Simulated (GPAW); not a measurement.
# AlAs: optical spectrum from first principles

Wanted: where AlAs starts to absorb, how strongly, and its refractive index.

Program: GPAW 26.7.0. Level of theory: DFT, PBE, plane-wave PAW (GPAW data sets), scalar-relativistic, RPA, optical limit. Results are calculated unless marked as measured.

**1. Set-up**

Symmetry: F-43m, No. 216, cubic system. Conventional cell: a = 5.661 Å, b = 5.661 Å, c = 5.661 Å, α = 90.00°, β = 90.00°, γ = 90.00°. Nearest to As lie 4 Al at 2.45 Å. Al has 4 As at 2.45 Å nearest. Farther neighbours are not listed.

Structure file:

```cif
data_structure
_symmetry_space_group_name_H-M 'P 1'
_symmetry_Int_Tables_number 1
_cell_length_a 4.0028
_cell_length_b 4.0028
_cell_length_c 4.0028
_cell_angle_alpha 60.000
_cell_angle_beta 60.000
_cell_angle_gamma 60.000
_cell_volume 45.35
loop_
_atom_site_label
_atom_site_type_symbol
_atom_site_fract_x
_atom_site_fract_y
_atom_site_fract_z
_atom_site_occupancy
As1 As 0.75000 0.75000 0.75000 1
Al2 Al 0.00000 0.00000 0.00000 1
```

**2. Ground state**

First the ground state: is it a metal or has it a gap?

This step: DFT, PBE, plane-wave PAW (GPAW data sets), scalar-relativistic, ground state (GPAW 26.7.0).

File gs.py:

```python
from ase import Atoms
from ase.dft.bandgap import bandgap
from gpaw import GPAW, PW, FermiDirac

atoms = Atoms(['As', 'Al'],
              cell=[[0.000000000000, 2.830400000000, 2.830400000000],
                    [2.830400000000, 0.000000000000, 2.830400000000],
                    [2.830400000000, 2.830400000000, 0.000000000000]],
              scaled_positions=[[0.750000000000, 0.750000000000, 0.750000000000],
                                [0.000000000000, 0.000000000000, 0.000000000000]],
              pbc=[True, True, True])
atoms.calc = GPAW(mode=PW(500), xc='PBE', kpts={'size': (7, 7, 7), 'gamma': True},
                  occupations=FermiDirac(0.05), maxiter=150, txt='gs.txt')
print('energy (eV)', atoms.get_potential_energy())
print('Fermi level (eV)', atoms.calc.get_fermi_level())
print('valence electrons', atoms.calc.get_number_of_electrons())
print('gap (eV)', bandgap(atoms.calc, output=None)[0])
print('direct gap (eV)', bandgap(atoms.calc, direct=True, output=None)[0])
atoms.calc.write('gs.gpw')
```

Started as:

```
$ OMP_NUM_THREADS=1 python gs.py
```

Numbers of over 12 decimals in the logs are rounded to 6 here.

Log:

```text
__  _  _
 | _ |_)|_||  |
 |__||  | ||/\| - 26.7.0

Versions:
  Python: 3.12.14
  ASE:    3.29.0
  Numpy:  2.5.5
  Scipy:  1.18.1
  Libxc:  7.0.0

Input parameters:
  mode=PW(ecut=500.0),
  kpts=MonkhorstPack(size=(7, 7, 7), gamma=True),
  maxiter=150,
  occupations=Occupations(name='fermi-dirac', width=0.05, fixmagmom=False),
  xc=XC(name='PBE')

Diagonalizing LCAO Hamiltonian
Converting LCAO to pw mode

                    As

       Al

Atoms  # Å, Bohr magnetons
|   | symbol |        x |        y |        z |    initial magnetic moments |
| 0 |     As | 4.245600 | 4.245600 | 4.245600 | ( 0.0000,  0.0000,  0.0000) |
| 1 |     Al | 0.000000 | 0.000000 | 0.000000 | ( 0.0000,  0.0000,  0.0000) |

Unit cell  # Å
| periodic |        x |        y |        z |  lengths |    angles |
|      yes | 0.000000 | 2.830400 | 2.830400 | 4.002790 | 60.000000 |
|      yes | 2.830400 | 0.000000 | 2.830400 | 4.002790 | 60.000000 |
|      yes | 2.830400 | 2.830400 | 0.000000 | 4.002790 | 60.000000 |

Number of symmetries: 24
Symmetry operations  # r_c * U_cc + t_c -> r_c
|    | kind |            matrix            |
|  0 |  E   |  1, 0, 0,  0, 1, 0,  0, 0, 1 |
|  1 |  σ   |  1, 0, 0,  0, 0, 1,  0, 1, 0 |
|  2 |  σ   |  1, 0,-1,  0, 1,-1,  0, 0,-1 |
|  3 |  C3  |  1, 0,-1,  0, 0,-1,  0, 1,-1 |
|  4 |  C3  |  1,-1, 0,  0,-1, 1,  0,-1, 0 |
|  5 |  σ   |  1,-1, 0,  0,-1, 0,  0,-1, 1 |
|  6 |  σ   |  0, 1, 0,  1, 0, 0,  0, 0, 1 |
|  7 |  C3  |  0, 1, 0,  0, 0, 1,  1, 0, 0 |
|  8 |  C2  |  0, 1,-1,  1, 0,-1,  0, 0,-1 |
|  9 |  S4  |  0, 1,-1,  0, 0,-1,  1, 0,-1 |
| 10 |  C3  |  0, 0, 1,  1, 0, 0,  0, 1, 0 |
| 11 |  σ   |  0, 0, 1,  0, 1, 0,  1, 0, 0 |
| 12 |  S4  |  0, 0,-1,  1, 0,-1,  0, 1,-1 |
| 13 |  C3  |  0, 0,-1,  0, 1,-1,  1, 0,-1 |
| 14 |  S4  |  0,-1, 1,  1,-1, 0,  0,-1, 0 |
| 15 |  C2  |  0,-1, 1,  0,-1, 0,  1,-1, 0 |
| 16 |  C3  |  0,-1, 0,  1,-1, 0,  0,-1, 1 |
| 17 |  S4  |  0,-1, 0,  0,-1, 1,  1,-1, 0 |
| 18 |  S4  | -1, 1, 0, -1, 0, 1, -1, 0, 0 |
| 19 |  C3  | -1, 1, 0, -1, 0, 0, -1, 0, 1 |
| 20 |  C3  | -1, 0, 1, -1, 1, 0, -1, 0, 0 |
| 21 |  S4  | -1, 0, 1, -1, 0, 0, -1, 1, 0 |
| 22 |  σ   | -1, 0, 0, -1, 1, 0, -1, 0, 1 |
| 23 |  C2  | -1, 0, 0, -1, 0, 1, -1, 1, 0 |

BZ-sampling:
  Number of BZ points: 343
  Number of IBZ points: 20

  Monkhorst-Pack size: [7, 7, 7]
  Monkhorst-Pack shift: [0, 0, 0]

K-points  # in reciprocal-cell coordinates
|     |                                coordinates |     weight |
|   0 | (  0.00000000,   0.00000000,   0.00000000) | 0.00291545 |
|   1 | (  0.14285714,   0.14285714,   0.00000000) | 0.01749271 |
|   2 | (  0.14285714,   0.14285714,   0.14285714) | 0.02332362 |
|   3 | (  0.28571429,   0.14285714,   0.14285714) | 0.03498542 |
|   4 | (  0.28571429,   0.28571429,   0.00000000) | 0.01749271 |
|   5 | (  0.28571429,   0.28571429,   0.14285714) | 0.06997085 |
|   6 | (  0.28571429,   0.28571429,   0.28571429) | 0.02332362 |
|   7 | (  0.42857143,  -0.28571429,  -0.28571429) | 0.03498542 |
|   8 | (  0.42857143,   0.28571429,  -0.42857143) | 0.13994169 |
|   9 | (  0.42857143,   0.28571429,  -0.28571429) | 0.06997085 |
| ... |                                            |            |
|  19 | (  0.42857143,   0.42857143,   0.42857143) | 0.02332362 |

Plane wave coefficients: 1173
Cutoff: 500.0 eV

Spin-components: 1 (collinear spins)
Bands:           8
Projectors:      10
Spin-degeneracy: 2
Datatype:        complex128

Parallelization:
  kpt:    1
  domain: 1
  band:   1

Density:
  Valence electrons: 8.0
  Components: 1
  Grid points: [21 21 21]
  Charge: 0.0  # |e|

Potential:
  Grid points: [21 21 21]

species:
  As:
    name:    Arsenic
    id:
    Z:       33.0
    valence: 5
    core:    28
    charge:  0.0  # [|e|]
    compensation charges:
      type: gauss
      rc: 0.33  # [Å]
      lmax: 2
    cutoffs:
      filter: 1.87  # [Å]
      core: 2.96  # [Å]
    projectors
    | kind |    occ | energy [eV] | rcut [Å] |
    |   4s |  2.000 |     -14.487 |    1.058 |
    |   4p |  3.000 |      -5.196 |    1.058 |
    |    s |        |      12.725 |    1.058 |
    |    p |        |      22.016 |    1.058 |
    |    d |        |       0.000 |    1.058 |

    Using partial waves for As as LCAO basis

  Al:
    name:    Aluminium
    id:
    Z:       13.0
    valence: 3
    core:    10
    charge:  0.0  # [|e|]
    compensation charges:
      type: gauss
      rc: 0.34  # [Å]
      lmax: 2
    cutoffs:
      filter: 1.91  # [Å]
      core: 2.36  # [Å]
    projectors
    | kind |    occ | energy [eV] | rcut [Å] |
    |   3s |  2.000 |      -7.753 |    1.085 |
    |   3p |  1.000 |      -2.712 |    1.085 |
    |    s |        |      19.459 |    1.085 |
    |    p |        |      24.499 |    1.085 |
    |    d |        |       0.000 |    1.085 |

    Using partial waves for Al as LCAO basis

Reference energy: -68106.396865  # eV

eigensolver:
  PPCG
  Converge bands: occupied
  niter=2

density mixing:
  MSR1-Mixer
  Pratt-step length: 0.05
  Maximum mixing coefficient: 0.75
  Old densities: 10
  SVD Regularization: 0.005
  Good broyden scale: 1.0
  Trust region scale: 1.0
  Backstep threshold: 4.0
  History deletion threshold: 6.0
  Fourier metric: weight=20.0, sigma=0.015

occupation numbers:
  Fermi-Dirac:
    width: 0.0500  # eV

poisson solver:
  ecut: 4000.0  # eV

xc functional:
  name: PBE with 2 nearest neighbor stencil

convergence criteria:
- Maximum [total energy] change in last 3 cyles: 0.0005 eV / valence electron
- Maximum integral of absolute [dens]ity change: 0.0001 electrons / valence electron
- Maximum integral of absolute [eigenst]ate change: 4e-08 eV^2 / valence electron
maximum number of iterations: 150

SCF iterations
|iter     |      energy | eigst |  dens |
|iter:   1||   -9.474375 | -0.44 |       |
|iter:   2||   -9.450577 | -2.52 | -0.83 |
|iter:   3||   -9.347223 | -1.93 | -0.86 |
|iter:   4||   -9.348128 | -3.32 | -1.47 |
|iter:   5||   -9.348264c| -4.39 | -2.02 |
|iter:   6||   -9.348280c| -5.86 | -2.81 |
|iter:   7||   -9.348281c| -7.32 | -3.69 |
|iter:   8||   -9.348281c| -8.19c| -4.11c|

Converged in 8 steps
SCF loop duration: 2.684 s (0.336 s/step)
Energy contributions relative to reference atoms: (reference = -68106.396865)

Energy contributions:
  Kinetic:          19.518490
  Coulomb:         -17.293702
  Zero:             -0.014515
  External:          0.000000
  Xc:              -11.558554
  Entropy:          -0.000000
  Spinorbit:         0.000000
  ----------------------------
  Free energy:      -9.348281
  Extrapolated:     -9.348281

dipole moment: (-6.366476, -6.366476, -6.366476)  # |e|*Ang

Fermi level: 5.067
Eigenvalues  # (at kpt = [0.000, 0.000, 0.000])
| band index |      eig [eV] | occ [0-2] |
|          0 |        -7.550 |     2.000 |
|          1 |         4.311 |     2.000 |
|          2 |         4.311 |     2.000 |
|          3 |         4.311 |     2.000 |
|          4 |         6.375 |     0.000 |
|          5 |         8.603 |     0.000 |
|          6 |         8.603 |     0.000 |
|          7 |         8.603 |     0.000 |

Gap: 1.542 eV
Transition (v -> c):
  (s=0, k=0, n=3, [0.00, 0.00, 0.00]) -> (s=0, k=16, n=4, [0.43, 0.43, 0.00])
Direct/indirect transitions are different
Direct gap: 2.064 eV
Transition at: (s=0, k=0, n=3, [0.00, 0.00, 0.00])

--- standard output ---
energy (eV) -9.348281
Fermi level (eV) 5.066964
valence electrons 8.0
gap (eV) 1.541863
direct gap (eV) 2.063680
```

Run time: 3.9 s. Hardware: 1 thread of Intel Xeon Platinum 8375C at 2.90GHz (Ice Lake), shared host; peak memory 0.14 GiB.

Numbers from this step:

- energy: -9.348 eV
- Fermi energy: 5.067 eV
- gap on the k-mesh: 1.542 eV
- direct gap on the mesh: 2.064 eV
- electrons: 8

There is a gap, 1.54 eV on this mesh (points off the mesh can give less), so no carriers' term is needed.

**3. Bands for the response**

At the fixed density, many empty bands are solved on the mesh of the response, since the spectrum sums over them.

This step: DFT, PBE, plane-wave PAW (GPAW data sets), scalar-relativistic, bands at fixed density (GPAW 26.7.0).

File nscf.py:

```python
from ase.dft.bandgap import bandgap
from gpaw import GPAW, FermiDirac

calc = GPAW('gs.gpw').fixed_density(kpts={'size': (11, 11, 11), 'gamma': True}, nbands=33, convergence={'bands': 27},
                                    occupations=FermiDirac(0.001), txt='nscf.txt')
print('gap (eV)', bandgap(calc, output=None)[0])
print('direct gap (eV)', bandgap(calc, direct=True, output=None)[0])
print('top band over the Fermi level (eV)', min(calc.get_eigenvalues(kpt=k)[26] for k in range(len(calc.get_ibz_k_points()))) - calc.get_fermi_level())
calc.write('full.gpw', mode='all')
```

Started as:

```
$ OMP_NUM_THREADS=1 python nscf.py
```

Log:

```text
Diagonalizing LCAO Hamiltonian
Converting LCAO to pw mode
convergence criteria:
- Maximum integral of absolute [eigenst]ate change: 4e-08 eV^2 / valence electron
maximum number of iterations: 150

SCF iterations
|iter     |      energy | eigst |  dens |
|iter:   1||             | +3.53 |       |
|iter:   2||             | +1.80 |       |
|iter:   3||             | -0.25 |       |
|iter:   4||             | -1.60 |       |
|iter:   5||             | -3.00 |       |
|iter:   6||             | -4.11 |       |
|iter:   7||             | -5.39 |       |
|iter:   8||             | -6.41 |       |
|iter:   9||             | -7.09 |       |
|iter:  10||             | -7.64c|       |
SCF steps: 10
  __  _  _
 | _ |_)|_||  |
 |__||  | ||/\| - 26.7.0

Versions:
  Python: 3.12.14
  ASE:    3.29.0
  Numpy:  2.5.5
  Scipy:  1.18.1
  Libxc:  7.0.0

Input parameters:
  mode=PW(ecut=500.0),
  convergence={'bands': 27},
  gpts=array([21, 21, 21]),
  kpts=MonkhorstPack(size=(11, 11, 11), gamma=True),
  maxiter=150,
  nbands=33,
  occupations=Occupations(name='fermi-dirac', width=0.001, fixmagmom=False),
  parallel={},
  xc=XC(name='PBE')

--- standard output ---
gap (eV) 1.476547
direct gap (eV) 2.063680
top band over the Fermi level (eV) 27.583941
```

Elapsed: 28 s, on 1 thread; peak memory 0.19 GiB.

This step gave:

| Quantity | Value |
| --- | --- |
| gap on the k-mesh | 1.477 eV |

**4. Dielectric function, RPA**

Transitions between filled and empty bands, summed over the zone, give the optical response, so mesh, band count and broadening shape it.

The induced potential is part of this response.

This step: DFT, PBE, plane-wave PAW (GPAW data sets), scalar-relativistic, RPA, optical limit (GPAW 26.7.0).

File df.py:

```python
from gpaw.response.df import DielectricFunction

df = DielectricFunction('full.gpw', frequencies={'type': 'nonlinear', 'domega0': 0.03, 'omega2': 8},
                        ecut=50,
                        eta=0.15,
                        nbands=27,
                        txt='df.txt')
for direction in ['x']:
    df.get_dielectric_function(xc='RPA', direction=direction, filename=f'df_{direction}.csv')
```

Started as:

```
$ OMP_NUM_THREADS=1 python df.py
```

Log:

```text
Using integrator: PointIntegrator
NonLinearFrequencyDescriptor(from 0.000 to 47.973 eV, 460 points)
Nonperiodic BCs:  [False False False]
Using integrator: PointIntegrator
NonLinearFrequencyDescriptor(from 0.000 to 47.973 eV, 460 points)
Nonperiodic BCs:  [False False False]

Calculating chi0 body with:
    Ground state adapter containing:
    Number of spins: 1
    Number of kpoints: 1331
    Number of irreducible kpoints: 56
    Number of completely occupied states: 4
    Number of partially occupied states: 4

    Linear response parametrization:
    q_c: [0.0, 0.0, 0.0]
    Number of frequency points: 460
    Planewave cutoff: 50.0
    Number of bands: 27
    Number of planewaves: 27
    Broadening (eta): 0.15

Integrating chi0 body.

Symmetries of q_c:
    Direct symmetries (Uq -> q): 24
    Indirect symmetries (TUq -> q): 24
In total 48 allowed symmetries.

56 groups of equivalent kpoints. 95.792637% reduction.

Integral kind: spectral function

Calculating chi0 optical extensions with:
    Ground state adapter containing:
    Number of spins: 1
    Number of kpoints: 1331
    Number of irreducible kpoints: 56
    Number of completely occupied states: 4
    Number of partially occupied states: 4

    Linear response parametrization:
    Number of frequency points: 460
    Planewave cutoff: 50.0
    Number of bands: 27
    Number of planewaves: 27
    Broadening (eta): 0.15
Integrating chi0 head and wings.

Symmetries of q_c:
    Direct symmetries (Uq -> q): 24
    Indirect symmetries (TUq -> q): 24
In total 48 allowed symmetries.

56 groups of equivalent kpoints. 95.792637% reduction.

Integral kind: spectral function wings
```

It took 4.2 s on 1 thread; peak memory 0.22 GiB.

Read-outs, printed or worked out from the files:

| Property | Result |
| --- | --- |
| electronic dielectric constant ε∞, mean over x, y and z (by symmetry where fewer were run) | 8.812 |
| main peak of Im epsilon, first axis | 4.255 eV |

Values under the direct gap are tails of Lorentzian lines. Table of Im ε, E ∥ x by photon energy; read off at these points:

```tsv
photon energy (eV)	Im ε, E ∥ x
0.00	0
0.50	0.0682
1.00	0.155
1.50	0.306
2.00	1.02
2.50	1.66
3.00	7.27
3.50	10.6
4.00	17.3
4.24	22.9
4.50	16.7
5.00	14.1
5.50	11.9
6.00	5.85
6.50	5.31
7.00	4.80
7.50	3.39
8.00	3.04
8.50	2.09
9.00	2.13
9.50	1.54
10.00	1.77
10.50	1.11
11.00	1.03
11.50	0.661
12.00	0.668
12.50	0.474
13.00	0.439
13.50	0.343
```

Table of Re ε, E ∥ x by photon energy:

photon energy (eV), Re ε, E ∥ x and a bar from the least value:
```
      0.0        8.8 #####################
      0.5        8.9 #####################
      1.0        9.3 #####################
      1.5       10.0 ######################
      2.0       11.3 ########################
      2.5       13.6 ############################
      3.0       15.1 ##############################
      3.5       15.1 ##############################
      4.0       12.5 ##########################
      4.5       -2.1 ####
      5.0       -1.2 ######
      5.5       -4.9 
      6.0       -3.8 ##
      6.5       -4.0 #
      7.0       -2.7 ###
      7.5       -2.7 ###
      8.0       -3.0 ###
      8.5       -2.0 ####
      9.0       -1.7 #####
      9.5       -1.7 #####
     10.0       -1.5 #####
     10.5       -1.4 #####
     11.0       -1.1 ######
     11.5       -1.0 ######
     12.0       -0.8 ######
     12.5       -0.7 ######
     13.0       -0.5 #######
     13.5       -0.3 #######
```

The reflectivity at normal incidence, E ∥ x has structure finer than the step of the table below, so its rows give means over 0.5 eV, whole bins alone (the curve runs from 0 to 14.0 eV). Peaks (eV: height): 4.38: 54.1, 5.66: 59.4, 6.49: 53.6, 8.27: 55.2, 10.31: 55.0, 11.48: 57.0, 12.50: 53.7.

Table of reflectivity at normal incidence, E ∥ x by photon energy; means over each step:

```tsv
photon energy (eV)	reflectivity at normal incidence, E ∥ x (%)
0.5	24.9
1.0	25.6
1.5	27.1
2.0	29.3
2.5	33.1
3.0	37.0
3.5	39.8
4.0	46.7
4.5	51.6
5.0	49.0
5.5	55.0
6.0	52.3
6.5	51.1
7.0	48.2
7.5	49.5
8.0	52.5
8.5	50.2
9.0	46.0
9.5	49.7
10.0	46.7
10.5	53.2
11.0	48.8
11.5	54.2
12.0	49.5
12.5	51.8
13.0	48.4
13.5	43.9
```

The refractive index n and extinction k by photon energy:

```tsv
photon energy (eV)	n	k
0.0	2.97	0
0.5	2.99	0.0114
1.0	3.05	0.0254
1.5	3.16	0.0484
2.0	3.36	0.151
2.5	3.69	0.225
3.0	3.99	0.911
3.5	4.09	1.29
4.0	4.11	2.11
4.5	2.71	3.07
5.0	2.54	2.77
5.5	2.00	2.99
6.0	1.26	2.33
6.5	1.15	2.30
7.0	1.18	2.03
7.5	0.901	1.88
8.0	0.796	1.91
8.5	0.665	1.57
9.0	0.713	1.49
9.5	0.540	1.42
10.0	0.635	1.40
10.5	0.440	1.26
11.0	0.457	1.13
11.5	0.309	1.07
12.0	0.348	0.960
12.5	0.275	0.863
13.0	0.289	0.759
13.5	0.278	0.617
```

Values under the direct gap are tails of Lorentzian lines. Table of Im ε, E ∥ x by photon energy; read off at these points:

```tsv
photon energy (eV)	without local fields	with local fields
0.00	0	0
0.50	0.0781	0.0682
1.00	0.177	0.155
1.50	0.345	0.306
2.00	1.08	1.02
2.50	1.83	1.66
3.00	7.99	7.27
3.50	12.3	10.6
4.00	21.9	17.3
4.20	27.9	22.4
4.24	27.9	22.9
4.50	18.7	16.7
5.00	16.7	14.1
5.50	13.0	11.9
6.00	6.72	5.85
6.50	5.51	5.31
7.00	5.13	4.80
7.50	3.58	3.39
8.00	2.71	3.04
8.50	2.10	2.09
9.00	2.02	2.13
9.50	1.37	1.54
10.00	1.41	1.77
10.50	0.876	1.11
11.00	0.862	1.03
11.50	0.526	0.661
12.00	0.555	0.668
12.50	0.394	0.474
13.00	0.377	0.439
13.50	0.335	0.343
```

Optical constants at common wavelengths, from n + ik = √ε:

```tsv
wavelength (nm)	n	k	R (%)	1/α
1550	3.02	0.019	25.2	6.4 µm
800	3.18	0.052	27.2	1.2 µm
450	3.88	0.520	35.6	69 nm
405	3.91	1.008	37.7	32 nm
308	4.11	2.155	46.5	11 nm
248	2.54	2.774	49.8	7.1 nm
193	1.27	2.336	52.1	6.6 nm
```

Below the direct gap, k and the depth come from the tails of the Lorentzian lines, not from transitions.

Rows near the edge hang on the gap, which this functional as a rule makes too small, and phonon-assisted absorption is left out.

**5. What came out**

```json
{
 "electronic dielectric constant ε∞, mean over x, y and z (by symmetry where fewer were run) (RPA)": "8.81",
 "main peak of Im epsilon, first axis": "4.25 eV"
}
```

In words: At this level (PBE, RPA) AlAs has ε∞ = 8.81 and n = 3.02 at 1550 nm, and Im ε peaks at 4.3 eV. On the mesh the gap is 1.48 eV and the least direct gap 2.06 eV, so on this mesh the band edges lie at different points. Local fields change the static value along x from 9.86 to 8.81 (-11 %). Distinct maxima of Im ε, read by a parabola through the highest points, lie at 4.25 eV (23) and 4.97 eV (14). Excitons and phonon-assisted transitions are missing; PBE gaps are as a rule too small, which pulls the onset down and ε∞ up. The sum runs over mesh points, so small or evenly spaced maxima can still be ripples of the mesh.

[Machine, clock and banner lines and Python warnings are left out of the logs.]

[Logs are printed without paths, hosts, clocks, repeated set-up lines and the standing remarks that a program may print on its own settings, such as how far it seeks lower states.]

[Hosts, paths, dates, database ids (printed as entryN), source tags and the programs' standing remarks are cut or masked in the printed files.]
